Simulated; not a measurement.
# YbAl3 (Pm-3m): phonons up a ladder of methods, part 2 of 2

Aim: how much do the phonons of YbAl3 (Pm-3m) hang on the functional and the potentials, and what does each cost?

DFT PBEsol, scalar-relativistic, plane waves, PAW; PAW set soft_1 (the session's first sound run).

So far. Step 3 (Tight relaxation): The forces vanish by symmetry and the pressure is -0.001 GPa, within the tolerances set. The cell now holds 18.20 Å³/atom.

**4. Phonons at this level, cutoff 420 eV, level PBEsol, PAW; PAW set soft 1**

Phonons at the base level, against which the other rungs are read.

Input file input.yaml:

```yaml
crystal:
  lattice:
    - [4.1754451857, 0.0, 0.0]
    - [0.0, 4.1754451857, 0.0]
    - [0.0, 0.0, 4.1754451857]
  atoms:
    - { symbol: Yb, position: [0.0, 0.0, 0.0] }
    - { symbol: Al, position: [0.0, 0.5, 0.5] }
    - { symbol: Al, position: [0.5, 0.5, 0.0] }
    - { symbol: Al, position: [0.5, 0.0, 0.5] }
kpoints:
  mp_grid: { grid: [12, 12, 12] }
hamiltonian:
  xc: pbesol
  pseudopotentials: { kind: paw, paw: { folder: soft_1 }, xc_functional: pbe }
scf:
  occupations: { method: methfessel_paxton, width: 0.2 }
output:
  eigenvalues: true
phonons:
  method: dfpt
```

Started as:

```
dft run input.yaml --threads 4 --pin off --max-ram 16384MiB --backend cpu --events-out ev --progress --plain --runs-dir out
```

Numbers of over 12 decimals in the logs are rounded to 6 here.

The log of the run:

```text
zone centre: on kpoints.mp_grid the ground state, and the responses unless they are solved on pairs of k-points, stand on 343 of the mesh's 1728 k-points, reduced under 8 symmetry operations, with k and −k counted as one. Each operation leaves every solved displacement unchanged or reverses it
[...]
Crystal: 4 atoms, lattice volume = 72.796 Å³
Basis set: ecut = 420 eV, 1365 PW (Γ), exchange–correlation on 60×60×60 points (8 copies of the dense FFT grid, shifted against one another)
Bands: 21, of which v1, the nominal top of the filled ones, is band 17 counted from 1 (16 counted from 0)
Symmetry: 48 space group operations
k-points: 343 of 1728 (irreducible under 8 space group operations)
[...]
SCF iter   1: F=—  HF=-15252.537419 eV  |F-HF|=—  |Δ(HF+E_count)|=         —  Δρ=1.31e-1  dr2=9.31e0  ethr=3.10e-3  ⟨swp⟩=6.8  Hψ=41264  notcnv=0
[...]
SCF iter  12: F=-15251.917709 eV  HF=-15251.917709 eV  |F-HF|=1.82e-12  |Δ(HF+E_count)|=  1.64e-11  S|Δr|=    0.00e0  Δρ=4.40e-8  dr2=1.29e-12  ethr=1.00e-12  ⟨swp⟩=9.3  Hψ=49646  notcnv=0
the search or the solves at the SCF's close seem to have found levels that the self-consistency loop had missed (the run counts 6). By its estimate they hold under 1e-12 electrons; where the run keeps them, the occupations were computed again with them
SCF 1 converged in 12 iterations: F = -15251.917709 eV  dr2 = 1.29e-12
[...]
DFPT response loops at Γ: preconditioner auto → Kerker (q_TF=auto, 2.391 Å⁻¹) (partly filled bands, converged f_vac=0.000); β = 1.00, the filter's whole step (`scf.mixing.beta` (0.50) is not read by the response loops under this deck's `scf.mixing.preconditioner`; to damp them name `kerker` or `kerker_dos`, under which they read `scf.mixing.beta`, and type it under 1.00, their step now; both keys bind the ground state too); Broyden in place of MSR1
SCF converged after 12 iterations
[...]
Free energy (F): -15251.917709 eV
[...]
Internal energy: -15252.027688 eV  (E = F + TS)
E sigma→0 (E₀):  -15251.945204 eV
Entropy (-TS):   0.109979 eV (27.495 meV/atom)
Fermi energy:    10.153758 eV
[...]
--- Band table (eV; the first three rows and the last of 343) ---
  k-point 0: bands = [... 13 lower, 9.9097, 10.1333, 10.1333, 10.1333, 11.8391, 12.9694, 12.9694, 12.9694]
  k-point 1: bands = [... 13 lower, 9.9081, 10.1204, 10.1204, 10.1481, 12.1672, 12.8213, 12.8213, 13.0073]
  k-point 2: bands = [... 13 lower, 9.9039, 10.0828, 10.0828, 10.2450, 12.5334, 12.5334, 12.9587, 13.1159]
  k-point 342: bands = [... 13 lower, 9.9040, 9.9341, 9.9341, 9.9341, 9.9778, 11.5147, 15.6068, 15.6068]
--- Phonons (Γ-DFPT): 3 representative perturbations + reference, on 343 of 1728 k-points (Σ response iterations 9) ---
  k mesh reduced under 8 symmetry operations, with k and −k counted as one. Each operation leaves every solved displacement unchanged or reverses it
  ASR residual: 6.007e-6 → 0.000e0 eV/Å²; symmetrization residual: 3.840e-6 eV/Å²
  ASR residual per site (eV/Å²): 3.52e-6 6.01e-6 6.01e-6 6.01e-6
  Γ frequencies (cm⁻¹): 0.00 0.00 0.00 182.09 182.09 182.09 239.08 239.08 239.08 267.57 267.57 267.57
  non-analytic LO–TO correction: not included (Born effective charges unavailable; polar crystals: no LO–TO splitting at Γ)
```

Elapsed: 54 s, on 4 threads of Arm Neoverse V2, shared host; peak memory 1.8 GiB.

Numbers from this step:

| Quantity | Value |
| --- | --- |
| sum-rule residual before enforcement | 6.01e-6 eV/Å² |
| point group | m-3m |
| highest optical mode at the zone centre (no LO-TO term) | 267.6 cm⁻¹ |
| lowest optical zone-centre mode | 182.1 cm⁻¹ |

Patterns of degenerate modes are one choice out of their space. The modes at Γ (shares of kinetic energy by element, %):

```csv
mode,frequency (cm⁻¹),symmetry,Yb %,Al %
1,0.0,acoustic,68,32
2,0.0,acoustic,68,32
3,0.0,acoustic,68,32
4,182.1,T1u,20,80
5,182.1,T1u,20,80
6,182.1,T1u,20,80
7,239.1,T2u,0,100
8,239.1,T2u,0,100
9,239.1,T2u,0,100
10,267.6,T1u,12,88
11,267.6,T1u,12,88
12,267.6,T1u,12,88
```

Displacements in mode 6 (182.1 cm⁻¹), the largest set to 1:
```
Yb1  0.00 -0.19 -0.20
Al2  0.00  0.13  0.14
Al3  0.00  0.13  1.00
Al4  0.00  0.97  0.14
```

Displacements in mode 8 (239.1 cm⁻¹), the largest set to 1:
```
Yb1  0.00  0.00  0.00
Al2  0.00  1.00  0.71
Al3 -0.03 -1.00  0.00
Al4  0.03  0.00 -0.71
```

Acoustic zeros apart, the lowest mode solved is real, 182 cm⁻¹.

**5. Relaxation at the next level, cutoff 420 eV, level LDA, PAW; PAW set soft 1**

LDA is the simplest rung. It overbinds, so a smaller cell is to be expected. The cell is relaxed at this level first, starting from the base cell; the level goes from PBEsol, PAW; PAW set soft_1 to LDA, PAW; PAW set soft_1.

This step: DFT LDA, scalar-relativistic, plane waves, PAW; PAW set soft_1.

input.yaml, the sections that differ from step 4:

```yaml
hamiltonian:
  xc: lda
  pseudopotentials: { kind: paw, paw: { folder: soft_1 }, xc_functional: pbe }
output:
  forces: true
  stress: true
  eigenvalues: true
relax:
  adjacent_minimum: "off"
  f_tol: 0.001
  max_steps: 60
  cell: { stress_tol: 0.01 }
# crystal, kpoints, scf: as in step 4
# phonons: removed
```

The log of the run:

```text
[...]
Crystal: 4 atoms, lattice volume = 72.796 Å³
Basis set: ecut = 420 eV, 1365 PW (Γ)
Bands: 21, of which v1, the nominal top of the filled ones, is band 17 counted from 1 (16 counted from 0)
Symmetry: 48 space group operations
[...]
k-points: 84 of 1728
[...]
k-point 83: bands = [... 13 lower, 10.1095, 10.1434, 10.1434, 10.1434, 10.1846, 11.8289, 15.8494, 15.8494]
--- Relaxed structure (4 steps of the walk, 4 accepted, 1 SCFs on fresh bases) ---
[...]
cell:  # Å, volume = 70.5291 Å³
    - [4.131643, 0, 0]
    - [0, 4.131643, 0]
    - [0, 0, 4.131643]
  atoms:
    - { symbol: Yb, position: [0, 0, 0] }
    - { symbol: Al, position: [0, 0.5, 0.5] }
    - { symbol: Al, position: [0.5, 0.5, 0] }
    - { symbol: Al, position: [0.5, 0, 0.5] }
[key lines of the parts left out:]
SCF converged after 6 iterations
Free energy (F): -15101.105090 eV
Fermi energy:    10.374601 eV
P = ⅓ Tr σ = -0.0084 GPa (-0.084 kbar)
```

It took 12 s on 4 threads; peak memory 0.42 GiB.

The steps of the relaxation:

```csv
step,energy less that of the first step (eV),largest force component (eV/Å),pressure (GPa),volume (Å³)
1,0.0000,0.0000,-2.40,72.80
2,-0.0089,0.0000,1.95,68.94
3,-0.0180,0.0000,-0.10,70.61
4,-0.0180,0.0000,0.00,70.53
5*,-0.0175,0.0000,-0.01,70.53
```

Relaxation steps marked * repeat the geometry before them on a plane-wave basis chosen anew for their cell, so energy and pressure can jump there.

The run keeps the 48 symmetry operations that it works with, so distortions that break them were not tested.

```csv
"conventional cell, symmetrised",before,after,change
a (Å),4.175,4.132,-1.0 %
b (Å),4.175,4.132,-1.0 %
c (Å),4.175,4.132,-1.0 %
volume (Å³/atom),18.20,17.63,-3.1 %
```

The relaxed structure:

```xyz
4
Lattice="4.1316 0.0000 0.0000 0.0000 4.1316 0.0000 0.0000 0.0000 4.1316" Properties=species:S:1:pos:R:3 pbc="T T T"
Yb    0.0000    0.0000    0.0000
Al    0.0000    2.0658    2.0658
Al    2.0658    2.0658    0.0000
Al    2.0658    0.0000    2.0658
```

Numbers from this step:

```
pressure        : -0.008410 GPa
volume per atom : 17.63 Å³
```

The volume is 17.63 Å³/atom, -3.1 % against the base level.

The cell shrank by 3.1 % in volume.

**6. Phonons at this level, cutoff 420 eV, level LDA, PAW; PAW set soft 1**

Phonons at this level's own cell.

input.yaml, the sections that differ from step 5:

```yaml
crystal:
  lattice:
    - [4.1316434891, 0.0, 0.0]
    - [0.0, 4.1316434891, 0.0]
    - [0.0, 0.0, 4.1316434891]
  atoms:
    - { symbol: Yb, position: [0.0, 0.0, 0.0] }
    - { symbol: Al, position: [0.0, 0.5, 0.5] }
    - { symbol: Al, position: [0.5, 0.5, 0.0] }
    - { symbol: Al, position: [0.5, 0.0, 0.5] }
output:
  eigenvalues: true
phonons:
  method: dfpt
# kpoints, hamiltonian, scf: as in step 5
# relax: removed
```

The log of the run:

```text
[...]
Crystal: 4 atoms, lattice volume = 70.529 Å³
Basis set: ecut = 420 eV, 1357 PW (Γ), exchange–correlation on 60×60×60 points (8 copies of the dense FFT grid, shifted against one another)
Bands: 21, of which v1, the nominal top of the filled ones, is band 17 counted from 1 (16 counted from 0)
Symmetry: 48 space group operations
k-points: 343 of 1728 (irreducible under 8 space group operations)
[...]
k-point 1: bands = [... 13 lower, 10.1098, 10.3484, 10.3484, 10.3778, 12.4662, 13.0426, 13.0426, 13.2159]
  k-point 2: bands = [... 13 lower, 10.1053, 10.3043, 10.3043, 10.4781, 12.7807, 12.7807, 13.2716, 13.3259]
  k-point 342: bands = [... 13 lower, 10.1095, 10.1434, 10.1434, 10.1434, 10.1846, 11.8289, 15.8494, 15.8494]
[...]
ASR residual: 1.751e-5 → 0.000e0 eV/Å²; symmetrization residual: 4.691e-6 eV/Å²
  ASR residual per site (eV/Å²): 1.75e-5 4.81e-6 4.81e-6 4.81e-6
[...]
[key lines of the parts left out:]
SCF converged after 12 iterations
Free energy (F): -15101.105090 eV
Fermi energy:    10.374601 eV
```

It took 53 s on 4 threads; peak memory 1.7 GiB.

Patterns of degenerate modes are one choice out of their space. The modes at Γ (shares of kinetic energy by element, %):

```csv
mode,frequency (cm⁻¹),symmetry,Yb %,Al %
1,0.0,acoustic,68,32
2,0.0,acoustic,68,32
3,0.0,acoustic,68,32
4,186.8,T1u,20,80
5,186.8,T1u,20,80
6,186.8,T1u,20,80
7,241.2,T2u,0,100
8,241.2,T2u,0,100
9,241.2,T2u,0,100
10,272.2,T1u,12,88
11,272.2,T1u,12,88
12,272.2,T1u,12,88
```

The highest optical mode at the zone centre (no LO-TO term) is 272.2 cm⁻¹, +4.6 cm⁻¹ against the base run, at a volume -3.1 % from the base. Acoustic zeros apart, the lowest mode solved is real, 187 cm⁻¹.

**7. Relaxation at the next level, cutoff 500 eV, level r2SCAN, PAW; PAW set soft 1**

The meta-GGA r2SCAN uses the kinetic energy density and often gives cells nearer experiment than a GGA. The cell is relaxed at this level first, starting from the base cell; the level goes from PBEsol, PAW; PAW set soft_1 to r2SCAN, PAW; PAW set soft_1, with a cutoff of 500 eV.

This step: DFT r2SCAN, scalar-relativistic, plane waves, PAW; PAW set soft_1.

Input file input.yaml:

```yaml
crystal:
  lattice:
    - [4.1754451857, 0.0, 0.0]
    - [0.0, 4.1754451857, 0.0]
    - [0.0, 0.0, 4.1754451857]
  atoms:
    - { symbol: Yb, position: [0.0, 0.0, 0.0] }
    - { symbol: Al, position: [0.0, 0.5, 0.5] }
    - { symbol: Al, position: [0.5, 0.5, 0.0] }
    - { symbol: Al, position: [0.5, 0.0, 0.5] }
kpoints:
  mp_grid: { grid: [12, 12, 12] }
hamiltonian:
  xc: r2scan
  pseudopotentials: { kind: paw, paw: { folder: soft_1 } }
scf:
  occupations: { method: methfessel_paxton, width: 0.2 }
output:
  forces: true
  stress: true
  eigenvalues: true
relax:
  adjacent_minimum: "off"
  f_tol: 0.001
  max_steps: 60
  cell: { stress_tol: 0.01 }
```

The log of the run:

```text
[...]
Crystal: 4 atoms, lattice volume = 72.796 Å³
Basis set: ecut = 500 eV, 1839 PW (Γ), exchange–correlation on 128×128×128 points (64 copies of the dense FFT grid, shifted against one another)
Bands: 21, of which v1, the nominal top of the filled ones, is band 17 counted from 1 (16 counted from 0)
Symmetry: 48 space group operations
[...]
k-points: 84 of 1728
[...]
k-point 83: bands = [... 13 lower, 9.8100, 9.8681, 9.8681, 9.8681, 9.9321, 11.7276, 15.9254, 15.9254]
--- Relaxed structure (4 steps of the walk, 4 accepted, 1 SCFs on fresh bases) ---
[...]
cell:  # Å, volume = 73.7217 Å³
    - [4.193067, 0.0, 0]
    - [0, 4.193067, 0.0]
    - [0, 0.0, 4.193067]
  atoms:
    - { symbol: Yb, position: [0, 0, 0] }
    - { symbol: Al, position: [0, 0.5, 0.5] }
    - { symbol: Al, position: [0.5, 0.5, 0] }
    - { symbol: Al, position: [0.5, 0, 0.5] }
[key lines of the parts left out:]
SCF converged after 9 iterations
Free energy (F): -15428.842644 eV
Fermi energy:    10.086414 eV
P = ⅓ Tr σ = 0.0010 GPa (0.010 kbar)
```

It took 30 s on 4 threads; peak memory 0.6 GiB; 1.9 min of CPU time.

Relaxation path:

```csv
step,energy less that of the first step (eV),largest force component (eV/Å),pressure (GPa),volume (Å³)
1,0.0000,0.0000,1.00,72.80
2,-0.0009,0.0000,-0.73,74.44
3,-0.0027,0.0000,-0.02,73.74
4,-0.0027,0.0000,0.00,73.72
5*,-0.0029,0.0000,0.00,73.72
```

Relaxation steps marked * repeat the geometry before them on a plane-wave basis chosen anew for their cell, so energy and pressure can jump there.

The run keeps the 48 symmetry operations that it works with, so distortions that break them were not tested.

```csv
"conventional cell, symmetrised",before,after,change
a (Å),4.175,4.193,+0.4 %
b (Å),4.175,4.193,+0.4 %
c (Å),4.175,4.193,+0.4 %
volume (Å³/atom),18.20,18.43,+1.3 %
```

This step gave:

* pressure: 0.001039 GPa
* volume per atom: 18.43 Å³

The volume is 18.43 Å³/atom, +1.3 % against the base level.

The cell grew by 1.3 % in volume.

**8. Phonons at this level, cutoff 500 eV, level r2SCAN, PAW; PAW set soft 1**

Phonons at this level's own cell.

input.yaml, the sections that differ from step 7:

```yaml
crystal:
  lattice:
    - [4.1930673897, 0.0, 0.0]
    - [0.0, 4.1930673897, 0.0]
    - [0.0, 0.0, 4.1930673897]
  atoms:
    - { symbol: Yb, position: [0.0, 0.0, 0.0] }
    - { symbol: Al, position: [0.0, 0.5, 0.5] }
    - { symbol: Al, position: [0.5, 0.5, 0.0] }
    - { symbol: Al, position: [0.5, 0.0, 0.5] }
output:
  eigenvalues: true
phonons:
  method: dfpt
# kpoints, hamiltonian, scf: as in step 7
# relax: removed
```

The log of the run:

```text
[...]
Crystal: 4 atoms, lattice volume = 73.722 Å³
Basis set: ecut = 500 eV, 1863 PW (Γ), exchange–correlation on 160×160×160 points (125 copies of the dense FFT grid, shifted against one another)
Bands: 21, of which v1, the nominal top of the filled ones, is band 17 counted from 1 (16 counted from 0)
Symmetry: 48 space group operations
k-points: 518 of 1728 (irreducible under 2 space group operations, time reversal used)
[...]
k-point 1: bands = [... 13 lower, 9.8626, 10.0400, 10.0400, 10.0731, 12.3254, 12.9223, 12.9223, 13.1385]
  k-point 2: bands = [... 13 lower, 9.8582, 10.0075, 10.0075, 10.1892, 12.5805, 12.5805, 13.1167, 13.2559]
  k-point 517: bands = [... 13 lower, 9.8100, 9.8681, 9.8681, 9.8681, 9.9321, 11.7276, 15.9254, 15.9254]
[...]
ASR residual: 9.143e-5 → 0.000e0 eV/Å²; symmetrization residual: 9.421e-6 eV/Å²
  ASR residual per site (eV/Å²): 2.58e-6 9.14e-5 9.14e-5 9.14e-5
[...]
[key lines of the parts left out:]
SCF converged after 24 iterations
Free energy (F): -15428.842643 eV
Fermi energy:    10.086414 eV
```

It took 4.2 min on 4 threads; peak memory 3.9 GiB.

Patterns of degenerate modes are one choice out of their space. Modes at Γ, with each element's share of the kinetic energy:

```csv
mode,frequency (cm⁻¹),symmetry,Yb %,Al %
1,0.0,acoustic,68,32
2,0.0,acoustic,68,32
3,0.0,acoustic,68,32
4,182.8,T1u,18,82
5,182.8,T1u,18,82
6,182.8,T1u,18,82
7,246.0,T2u,0,100
8,246.0,T2u,0,100
9,246.0,T2u,0,100
10,269.0,T1u,14,86
11,269.0,T1u,14,86
12,269.0,T1u,14,86
```

The highest optical mode at the zone centre (no LO-TO term) is 269.0 cm⁻¹, +1.5 cm⁻¹ against the base run, at a volume +1.3 % from the base. Acoustic zeros apart, the lowest mode solved is real, 183 cm⁻¹.

**9. Comparing the runs**

Times are for 4 threads of Arm Neoverse V2, shared host. Results by setting:

```csv
no.,level,highest optical mode at the zone centre (no LO-TO term) (cm⁻¹),volume per atom (Å³),lowest optical zone-centre mode (cm⁻¹),time,memory (GiB)
1,"PBEsol, PAW; PAW set soft_1",267.6,18.20,182.1,54 s,1.8
2,"LDA, PAW; PAW set soft_1",272.2,17.63,186.8,53 s,1.7
3,"r2SCAN, PAW; PAW set soft_1",269.0,18.43,182.8,4.2 min,3.9
```

**10. The ladder**

All rungs together, with their cost.

Cost is the CPU time of the rung's last relaxation and its phonon run. Ladder, by row:

```csv
level,volume (Å³/atom),gap on mesh (eV),highest optical mode at Γ (cm⁻¹),"lowest solved mode, acoustic zeros apart (cm⁻¹)",highest frequency (cm⁻¹),zero-point energy (eV/cell),mean ε∞,core-minutes
"PBEsol, PAW; PAW set soft_1",18.2,0,267.6,182.1,–,–,–,4
"LDA, PAW; PAW set soft_1",17.63,0,272.2,186.8,–,–,–,4.1
"r2SCAN, PAW; PAW set soft_1",18.43,0,269,182.8,–,–,–,18.4
```

**11. What came out**

```json
{"highest optical mode at the zone centre (no LO-TO term), PBEsol, PAW; PAW set soft_1": "268 cm⁻¹", "highest optical mode at the zone centre (no LO-TO term), LDA, PAW; PAW set soft_1": "272 cm⁻¹", "highest optical mode at the zone centre (no LO-TO term), r2SCAN, PAW; PAW set soft_1": "269 cm⁻¹"}
```

By the CPU time of the phonon run, the cheapest rung within 2 % of the dearest one (r2SCAN, PAW; PAW set soft_1, 269 cm⁻¹) in this frequency is LDA, PAW; PAW set soft_1 (272 cm⁻¹). Cost alone does not say which rung is right; that takes a measurement or a higher method. Across the rungs the highest optical mode at the zone centre (no LO-TO term) spans 268 cm⁻¹ (PBEsol, PAW; PAW set soft_1) to 272 cm⁻¹ (LDA, PAW; PAW set soft_1), a spread of 1.7 % of the base value, while the cell spans 17.63 (LDA, PAW; PAW set soft_1) to 18.43 Å³/atom (r2SCAN, PAW; PAW set soft_1). The phonon runs cost from 3.4 min (LDA, PAW; PAW set soft_1) to 17 min (r2SCAN, PAW; PAW set soft_1) of CPU time. The lowest optical mode at Γ spans 182 cm⁻¹ (PBEsol, PAW; PAW set soft_1) to 187 cm⁻¹ (LDA, PAW; PAW set soft_1). With no gap, or one that is small against the smearing, the frequencies hang on the k mesh and the smearing, most of all near Kohn anomalies. The phonon runs are without spin polarisation, although the cell has an odd electron count. The 4f shell is treated without a U, so valence and screening may be off. Spin-orbit coupling is left out, which can matter for the heavy elements here. The PAW files were made for PBE and serve the other functionals too. These are harmonic frequencies at zero temperature: anharmonic shifts, linewidths and thermal expansion are left out.

[Logs are printed without paths, hosts, clocks, repeated set-up lines and the standing remarks that a program may print on its own settings, such as how far it seeks lower states.]

[Hosts, paths, dates, database ids (printed as entryN), source tags and the programs' standing remarks are cut or masked in the printed files.]
